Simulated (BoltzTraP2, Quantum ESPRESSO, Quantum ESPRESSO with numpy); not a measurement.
**TlCl: polar coupling, polarons and model mobilities**

Aim: how strongly do carriers in TlCl couple to the lattice, and what mobility can be expected? The cell was relaxed beforehand at this level; its volume lies 11.5 % under that of the starting entry.

Method: DFT LDA, scalar-relativistic, plane waves, GBRV ultrasoft pseudopotentials, in Quantum ESPRESSO 7.5.

Most raw output is cut from this account.

The database entry behind the starting cell differs from later determinations by our own check (0.1 to 0.3 % short, probably kX units), so it need not match the best structure at ambient conditions.

### Step 1. The structure

The structure is cubic, space group Pm-3m (No. 221). Conventional cell: a = 3.682 Å, b = 3.682 Å, c = 3.682 Å, α = 90.00°, β = 90.00°, γ = 90.00°. Nearest to Tl lie 8 Cl at 3.19 Å. Nearest to Cl lie 8 Tl at 3.19 Å. Farther neighbours and most contacts between anions are not listed.

### Step 2. Ground state

The self-consistent density of the unstrained cell, on which its band runs build.

Contents of scf.in:

```
&control
   calculation = 'scf'
   prefix = 'x'
   outdir = './tmp'
   pseudo_dir = './pseudo'
   tprnfor = .true.
   tstress = .true.
/
&system
   ibrav = 0
   nat = 2
   ntyp = 2
   ecutwfc = 40.0
   ecutrho = 240.0
   occupations = 'fixed'
   nbnd = 12
/
&electrons
   conv_thr = 1.0d-12
   mixing_beta = 0.7
   electron_maxstep = 100
/
ATOMIC_SPECIES
 Tl    204.3800  Tl.upf
 Cl     35.4500  Cl.upf
CELL_PARAMETERS angstrom
     3.681696780    0.000000000    0.000000000
     0.000000000    3.681696780    0.000000000
     0.000000000    0.000000000    3.681696780
ATOMIC_POSITIONS crystal
 Tl     0.000000000   0.000000000   0.000000000
 Cl     0.500000000   0.500000000   0.500000000
K_POINTS automatic
 6 6 6 0 0 0
```

Started as:

```console
> OMP_NUM_THREADS=1 mpirun -n 4 pw.x -nk 4 -in scf.in > scf.out
```

It took 5 s on 4 MPI ranks of Arm Neoverse V2, shared host; peak memory 0.08 GiB.

Numbers from this step:

```yaml
free_energy: -2425.6921 eV
energy_per_atom: -1212.8461 eV
volume_per_atom: 24.95 Å³
pressure: -0.5660 GPa
gap_on_the_ground_state_mesh: 1.540 eV
```

At this level the gap is 1.54 eV on the k-mesh of the self-consistent run, which can miss the band edges.

### Step 3. Effective masses

Central differences along 13 directions give the curvature at each extremum. Two step lengths are used, which the caption names.

Contents of bands.in:

```
&control
  verbosity = 'high'
   calculation = 'bands'
   prefix = 'x'
   outdir = './tmp'
   pseudo_dir = './pseudo'
/
&system
  nbnd = 18
   ibrav = 0
   nat = 2
   ntyp = 2
   ecutwfc = 40.0
   ecutrho = 240.0
   occupations = 'fixed'
/
&electrons
  diago_full_acc = .true.
  diago_thr_init = 1.0d-9
   conv_thr = 1.0d-12
   mixing_beta = 0.7
   electron_maxstep = 100
/
ATOMIC_SPECIES
 Tl    204.3800  Tl.upf
 Cl     35.4500  Cl.upf
CELL_PARAMETERS angstrom
     3.681696780    0.000000000    0.000000000
     0.000000000    3.681696780    0.000000000
     0.000000000    0.000000000    3.681696780
ATOMIC_POSITIONS crystal
 Tl     0.000000000   0.000000000   0.000000000
 Cl     0.500000000   0.500000000   0.500000000
K_POINTS crystal
 159
   0.000000000  0.000000000 -0.500000000 1
   0.023438410  0.000000000 -0.500000000 1
   0.000000000  0.023438410 -0.500000000 1
   0.000000000  0.000000000 -0.476561590 1
   0.016573458  0.016573458 -0.500000000 1
   0.016573458 -0.016573458 -0.500000000 1
   0.016573458  0.000000000 -0.483426542 1
   0.016573458  0.000000000 -0.516573458 1
      [... 151 more points cut here ...]
```

Started as:

```console
> OMP_NUM_THREADS=1 mpirun -n 4 pw.x -nk 4 -in bands.in > bands.out
```

Run time: 13 s. Hardware: 4 MPI ranks; peak memory 0.09 GiB.

Numbers from this step:

```
gap                             : 1.540 eV
least direct gap at the extrema : 1.540 eV
```

Principal masses from central differences at 0.008 and 0.03 1/Å; none where several bands meet, where no mass tensor could be fitted or where the gap at the point is too small for a parabola; 0.04 and 0.08 1/Å away from Γ, where the plane-wave count jumps with k. Band extrema:

| band | point | k1 | k2 | k3 | valleys in the zone | degeneracy | E - E_VBM (eV) | direct gap there (eV) | m1 (m_e) | m2 (m_e) | m3 (m_e) | DOS mass of one valley (m_e) | conductivity mass (m_e) | non-parabolicity (1/eV) |
| --- | --- | --- | --- | --- | --- | --- | --- | --- | --- | --- | --- | --- | --- | --- |
| conduction | X | 0 | 0 | -0.5 | 3 | 1 | 1.54 | 1.54 | 0.123 | 0.248 | 0.248 | 0.197 | 0.186 | - |
| conduction | R | -0.5 | -0.5 | -0.5 | 1 | 3 | 1.799 | 4.005 | - | - | - | - | - | - |
| valence | X | 0 | 0 | -0.5 | 3 | 1 | 0 | 1.54 | 0.168 | 0.492 | 0.492 | 0.344 | 0.3 | - |

The refined gap is 1.540 eV, within a few meV of the value on the ground-state mesh. Spin–orbit coupling is left out, and with these heavy atoms it can move the edges and change the masses.

### Step 4. Deformation potentials

Levels of different cells share no zero. Differences between bands need none; single edges are taken against the potential at the nuclei.

This step: DFT LDA, scalar-relativistic, plane waves, GBRV ultrasoft pseudopotentials (Quantum ESPRESSO with numpy post-processing).

Numbers from this step:

```
bulk modulus                            : 39 GPa
conduction volume potential             : -0.804 eV, from the electrostatic potential at the nuclei
valence volume potential                : -3.725 eV, from the electrostatic potential at the nuclei
C11                                     : 57.2 GPa
C12                                     : 30.9 GPa
C44                                     : 16 GPa
Ξu of the X valleys                     : 6.996 eV, Herring-Vogt Xi_u of that conduction valley
effective acoustic potentials           : 5.58 eV, electrons, as the scattering model takes them: the volume part, with a shear part where a uniaxial potential or b and d were obtained; below cubic symmetry the r.m.s. over the strain directions that were run, each counted once
volume deformation potential of the gap : 2.921 eV, dE_gap/dlnV
pressure coefficient of the gap         : -74.8 meV/GPa
```

Central differences at +-0.01; hydro per unit volume strain; trig: xy = yz = xz; mean over a degenerate set; potential at the nuclei: smooth potential under a Gaussian of 0.2 Å, mean over atoms; neither reference gives absolute potentials. Deformation, by row:

| strain | band | point | kx (Å⁻¹) | ky (Å⁻¹) | kz (Å⁻¹) | dE/d(strain), from the electrostatic potential at the nuclei (eV) | the same from the deepest semicore band (eV) | lowest branch less the mean (eV) | highest branch less the mean (eV) |
| --- | --- | --- | --- | --- | --- | --- | --- | --- | --- |
| hydro | conduction | X | 0 | 0 | -0.853 | -0.804 | - | - | - |
| hydro | conduction | R | -0.853 | -0.853 | -0.853 | 1.266 | - | 0 | 0 |
| hydro | valence | X | 0 | 0 | -0.853 | -3.725 | - | - | - |
| zz | conduction | X | 0 | 0 | -0.853 | 3.864 | - | - | - |
| zz | conduction | X | 0 | -0.853 | 0 | -3.132 | - | - | - |
| zz | conduction | R | -0.853 | -0.853 | -0.853 | 1.266 | - | -2.319 | 4.639 |
| zz | valence | X | 0 | 0 | -0.853 | -2.486 | - | - | - |
| zz | valence | X | 0 | -0.853 | 0 | -4.338 | - | - | - |
| trig | conduction | X | 0 | 0 | -0.853 | 0.016 | - | - | - |
| trig | conduction | R | -0.853 | -0.853 | -0.853 | 0.004 | - | -13.34 | 6.672 |
| trig | valence | X | 0 | 0 | -0.853 | -0.056 | - | - | - |

One per cent more volume, by uniform scaling, moves the gap of 1.54 eV by +29 meV.

### Step 5. Zone-centre phonons and dielectric response

Polar scattering is set by the two dielectric constants and the longitudinal optical modes, which linear response at the zone centre gives.

This step: DFT LDA, scalar-relativistic, plane waves, GBRV ultrasoft pseudopotentials (Quantum ESPRESSO 7.5).

Contents of ph.in:

```
phonons
&inputph
   prefix = 'x'
   outdir = './tmp'
   fildyn = 'g.dyn'
   tr2_ph = 1.0d-16
   epsil = .true.
/
0.000000000 0.000000000 0.000000000
```

scf.in is that of step 2.

Started as:

```console
> OMP_NUM_THREADS=1 mpirun -n 4 ph.x -nk 4 -in ph.in > ph.out
```

Elapsed: 37 s, on 4 MPI ranks; peak memory 0.22 GiB.

Numbers from this step:

* Γ frequencies: -6.68, -6.68, -6.68, 67.48, 67.48, 67.48 cm⁻¹ (negative: imaginary), no sum rule, no LO-TO term
* Γ symmetry: T_1u G_15 G_4- I, T_1u G_15 G_4- I, T_1u G_15 G_4- I, T_1u G_15 G_4- I, T_1u G_15 G_4- I, T_1u G_15 G_4- I

ε∞:

```
6.82 0.00 0.00
0.00 6.82 0.00
0.00 0.00 6.82
```

Born charge (rows field, columns displacement), before the sum rule (e), principal values of the symmetric part by kind of site:

| atom | atoms with these values | low | middle | high | mean |
| --- | --- | --- | --- | --- | --- |
| Tl1 | 1 | 2.08 | 2.08 | 2.08 | 2.08 |
| Cl2 | 1 | -2.18 | -2.18 | -2.18 | -2.18 |

In full for Tl1:

```
2.08 0.00 0.00
0.00 2.08 0.00
0.00 0.00 2.08
```

Normalised displacements of the dynamical-matrix file; no sum rule. Modes at Γ, with each element's share of the kinetic energy (negative means imaginary):

| mode | frequency (cm⁻¹) | symmetry | Tl % | Cl % |
| --- | --- | --- | --- | --- |
| 1 | -6.7 | T_1u G_15 G_4- I | 85 | 15 |
| 2 | -6.7 | T_1u G_15 G_4- I | 85 | 15 |
| 3 | -6.7 | T_1u G_15 G_4- I | 85 | 15 |
| 4 | 67.5 | T_1u G_15 G_4- I | 15 | 85 |
| 5 | 67.5 | T_1u G_15 G_4- I | 15 | 85 |
| 6 | 67.5 | T_1u G_15 G_4- I | 15 | 85 |

Displacements in mode 5 (67.5 cm⁻¹), the largest set to 1:
```
Tl1  0.00  0.00 -0.17
Cl2  0.00  0.00  1.00
```

The sum of the Born charges reaches 0.10 e in its largest component instead of zero, a small numerical miss.

### Step 6. Modes, infrared intensities and the static constant

The dynamical matrix is diagonalised with the sum rule, and the modes' dipoles give the ionic part of the static constant.

Contents of dynmat.in:

```
&input
   fildyn = 'g.dyn'
   asr = 'simple'
   fileig = 'dynmat.eig'
   lperm = .true.
/
```

Started as:

```console
> dynmat.x -in dynmat.in > dynmat.out
```

The job ended after 0.47 s (1 thread; peak memory 0.22 GiB).

Numbers from this step:

```yaml
frequencies: 0, 0, 0, 67.8, 67.8, 67.8 cm⁻¹
```

Unit eigenvectors of the mass-weighted matrix after the sum rule; no LO-TO term. Modes at Γ, with each element's share of the kinetic energy:

| mode | frequency (cm⁻¹) | symmetry | Tl % | Cl % |
| --- | --- | --- | --- | --- |
| 1 | 0.0 | T_1u G_15 G_4- I | 85 | 15 |
| 2 | 0.0 | T_1u G_15 G_4- I | 85 | 15 |
| 3 | 0.0 | T_1u G_15 G_4- I | 85 | 15 |
| 4 | 67.8 | T_1u G_15 G_4- I | 15 | 85 |
| 5 | 67.8 | T_1u G_15 G_4- I | 15 | 85 |
| 6 | 67.8 | T_1u G_15 G_4- I | 15 | 85 |

Each mode apart, no LO-TO term. Infrared lines, with heights relative to the strongest:

| position (cm⁻¹) | lines merged | label | IR intensity, relative |
| --- | --- | --- | --- |
| 68 | 3 | T_1u G_15 G_4- I | 100 |

ε₀ (ions relaxed, fixed cell):

```
39.10  0.00  0.00
 0.00 39.10  0.00
 0.00  0.00 39.10
```

The highest mode in this list at Γ, 67.8 cm⁻¹, is mostly motion of Cl (85 % of the kinetic energy). The strongest infrared line lies at 68 cm⁻¹ (T_1u G_15 G_4- I).

### Step 7. Zone-centre modes with the field of longitudinal waves

Contents of dynmat.in:

```
&input
   fildyn = 'g.dyn'
   asr = 'simple'
   fileig = 'dynmat.eig'
   q(1) = 1.0
   q(2) = 0.0
   q(3) = 0.0
/
```

Started as:

```console
> dynmat.x -in dynmat.in > dynmat.out
```

Run time: 0.47 s. Hardware: 1 thread; peak memory 0.22 GiB.

Numbers from this step:

| Quantity | Value |
| --- | --- |
| frequencies | 0, 0, 0, 67.8, 67.8, 162.3 cm⁻¹ |

### Step 8. Polaron and mobility models

The masses and dielectric data now enter closed formulas: Feynman's polaron for polar coupling, and, with the potentials and the stiffness, relaxation times for acoustic, polar and impurity scattering.

This step: DFT LDA, scalar-relativistic, plane waves, GBRV ultrasoft pseudopotentials (Quantum ESPRESSO with numpy post-processing).

This step gave:

```yaml
electron_hydrogenic_level: 1.65 meV, effective-mass donor or acceptor, conductivity mass and static constant
electron_bohr_radius: 112 Å
hole_hydrogenic_level: 2.67 meV, effective-mass donor or acceptor, conductivity mass and static constant
hole_bohr_radius: 69 Å
froehlich_estimate_of_the_gap_shift: -65.2 meV, zero-point, weak-coupling estimate
wannier_exciton_binding: 33.5, 1.02 meV, with eps_inf and with eps_static
```

Parabolic valleys; elastic rates added, polar scattering with in-scattering (Rode's ladder). Electrons at 300 K, model:

| n = N_ionised (cm^-3) | mobility (cm²/Vs) | \|S\| (uV/K) | conductivity (S/cm) | power factor (uW/cm K²) |
| --- | --- | --- | --- | --- |
| 1.00e15 | 157 | 978 | 0.0252 | 0.0241 |
| 1.00e16 | 157 | 780 | 0.252 | 0.153 |
| 1.00e17 | 157 | 582 | 2.51 | 0.851 |
| 1.00e18 | 154 | 388 | 24.8 | 3.72 |
| 1.00e19 | 160 | 205 | 257 | 10.8 |
| 1.00e20 | 232 | 65 | 3710 | 15.5 |

Parabolic valleys; elastic rates added, polar scattering with in-scattering (Rode's ladder). Holes at 300 K, model:

| n = N_ionised (cm^-3) | mobility (cm²/Vs) | \|S\| (uV/K) | conductivity (S/cm) | power factor (uW/cm K²) |
| --- | --- | --- | --- | --- |
| 1.00e15 | 73.7 | 1051 | 0.0118 | 0.013 |
| 1.00e16 | 73.7 | 852 | 0.118 | 0.0858 |
| 1.00e17 | 73.5 | 654 | 1.18 | 0.504 |
| 1.00e18 | 72.7 | 458 | 11.6 | 2.45 |
| 1.00e19 | 72.2 | 270 | 116 | 8.42 |
| 1.00e20 | 91.5 | 106 | 1470 | 16.5 |

Isotropic Froehlich model, one effective LO mode; binding, v, w, mass and radius near 0 K, while the mobility takes v and w at 300 K. Polarons, by row:

| carrier | Froehlich alpha | alpha hw (meV) | Feynman binding energy (meV) | v | w | model mass v²/w² (band masses) | radius (Å) | Hellwarth mobility at 300 K (cm²/Vs) |
| --- | --- | --- | --- | --- | --- | --- | --- | --- |
| electron | 1.39 | 28.1 | 28.7 | 3.11 | 2.76 | 1.27 | 66.2 | 122 |
| hole | 1.85 | 37.1 | 38.2 | 3.17 | 2.69 | 1.39 | 43.1 | 52.7 |

300 K, model. Mobility against carriers; values in cm²/Vs:

| carriers (cm^-3) | electron, mobility | hole, mobility |
| --- | --- | --- |
| 1.0e15 | 157 | 73.7 |
| 1.0e16 | 157 | 73.7 |
| 1.0e17 | 157 | 73.5 |
| 1.0e18 | 154 | 72.7 |
| 1.0e19 | 160 | 72.2 |
| 1.0e20 | 232 | 91.5 |

Models at n = N_ionised = 1e16 cm^-3; no intervalley or optical deformation scattering. Electron mobility against temperature; values in cm²/Vs:

| temperature (K) | Hellwarth polaron | acoustic | polar optical | impurity | total |
| --- | --- | --- | --- | --- | --- |
| 100 | 391 | 37300 | 1010 | 2.0e5 | 957 |
| 150 | 220 | 20300 | 391 | 3.2e5 | 381 |
| 200 | 165 | 13200 | 247 | 4.6e5 | 242 |
| 300 | 122 | 7180 | 162 | 7.6e5 | 157 |
| 400 | 102 | 4660 | 131 | 1.1e6 | 127 |
| 500 | 90.4 | 3340 | 115 | 1.4e6 | 110 |
| 700 | 76.2 | 2010 | 95.9 | 2.2e6 | 89.9 |

Models at n = N_ionised = 1e16 cm^-3; no intervalley or optical deformation scattering. The hole mobility by temperature; values in cm²/Vs:

| temperature (K) | Hellwarth polaron | acoustic | polar optical | impurity | total |
| --- | --- | --- | --- | --- | --- |
| 100 | 164 | 22400 | 470 | 1.5e5 | 452 |
| 150 | 93.3 | 12200 | 182 | 2.4e5 | 179 |
| 200 | 70.5 | 7930 | 115 | 3.5e5 | 113 |
| 300 | 52.7 | 4320 | 75.3 | 5.8e5 | 73.7 |
| 400 | 44.6 | 2800 | 61.1 | 8.4e5 | 59.5 |
| 500 | 39.8 | 2010 | 53.5 | 1.1e6 | 51.6 |
| 700 | 33.8 | 1210 | 44.7 | 1.7e6 | 42.5 |

Formulas: α = (e²/4πε₀ħ)(1/ε∞ − 1/ε₀)√(m/2ħω) with the density-of-states mass of one valley; Feynman's variational v and w at temperature (Ōsaka), with Hellwarth's mobility on the conductivity mass; acoustic rate ∝ D² kT g(E)/C; Brooks–Herring impurities; elastic rates added at each energy, and the polar term solved with its in-scattering on Rode's ladder of energies E ± ħω; hydrogenic level 13.6 eV · m/ε₀² on the conductivity mass. The relaxation-time rows were computed again from the same inputs, since a first pass had left out the in-scattering and read low.

The models took:

| Quantity | Value |
| --- | --- |
| masses from | DFT LDA, scalar-relativistic, plane waves, GBRV ultrasoft pseudopotentials  |
| coupling from | DFT LDA, scalar-relativistic, plane waves, GBRV ultrasoft pseudopotentials  |
| ε∞ | 6.825  |
| ε static | 39.1  |
| LO energy | 20.12 meV, effective (Hellwarth-Biaggio B) |
| longitudinal modulus | 59.5 GPa |
| potential reference | electrostatic potential at the nuclei  |
| electron DOS mass | 0.197 m_e, one valley and band |
| electron conductivity mass | 0.186 m_e |
| electron valleys or bands | 3  |
| electron deformation potential | 5.58 eV (0.5 at least) |
| hole DOS mass | 0.344 m_e, one valley and band |
| hole conductivity mass | 0.3 m_e |
| hole valleys or bands | 3  |
| hole deformation potential | 3.73 eV (0.5 at least) |

### Step 9. What came out

```yaml
electron_polaron: α = 1.39, binding 28.7 meV, Hellwarth mobility (polar modes) 122 cm²/Vs at 300 K
hole_polaron: α = 1.85, binding 38.2 meV, Hellwarth mobility (polar modes) 52.7 cm²/Vs at 300 K
electron_mobility_model_300_k_1e17_cm_minus3: 157 cm²/Vs
hole_mobility_model_300_k_1e17_cm_minus3: 73.5 cm²/Vs
electron_hydrogenic_level: 1.65 meV, effective-mass donor or acceptor, conductivity mass and static constant
electron_bohr_radius: 112 Å
hole_hydrogenic_level: 2.67 meV, effective-mass donor or acceptor, conductivity mass and static constant
hole_bohr_radius: 69 Å
froehlich_estimate_of_the_gap_shift: -65.2 meV, zero-point, weak-coupling estimate
wannier_exciton_binding: 33.5, 1.02 meV, with eps_inf and with eps_static
```

**Reading.** The relaxation-time mobilities include in-scattering, computed again from the inputs after a first pass without it. Both carriers couple with intermediate strength, and form large polarons of raised mass. The continuum model cannot tell whether a carrier traps itself on a few atoms, as holes do in many halides and oxides. Two models stand side by side: the polaron model dresses the carrier and counts polar modes alone, while the relaxation-time model keeps the bare mass and adds acoustic and impurity scattering, so their mobilities need not agree. Hellwarth's formula also reads low where kT is well under the phonon energy, by about 3kT/2ħω. For electrons at 300 K and 1e16 cm⁻³ the polar optical scattering limits the model's mobility. For holes at 300 K and 1e16 cm⁻³ the polar optical scattering limits the model's mobility. These are closed-form models on parabolic, isotropic bands, good for trends. They leave out intervalley, optical deformation and piezoelectric scattering, so where polar coupling is weak the mobilities can be several times too high, for holes up to ten times. Semilocal functionals usually give gaps that are too small, and light masses that are too light along with them. Spin–orbit coupling is left out, which can shift and split bands of the heavier elements.

[Launcher and loader lines and one remark on files are left out of these logs.]

[Logs are printed without paths, hosts, clocks, repeated set-up lines and the standing remarks that a program may print on its own settings, such as how far it seeks lower states.]

[Hosts, paths, dates, database ids (printed as entryN), source tags and the programs' standing remarks are cut or masked in the printed files.]
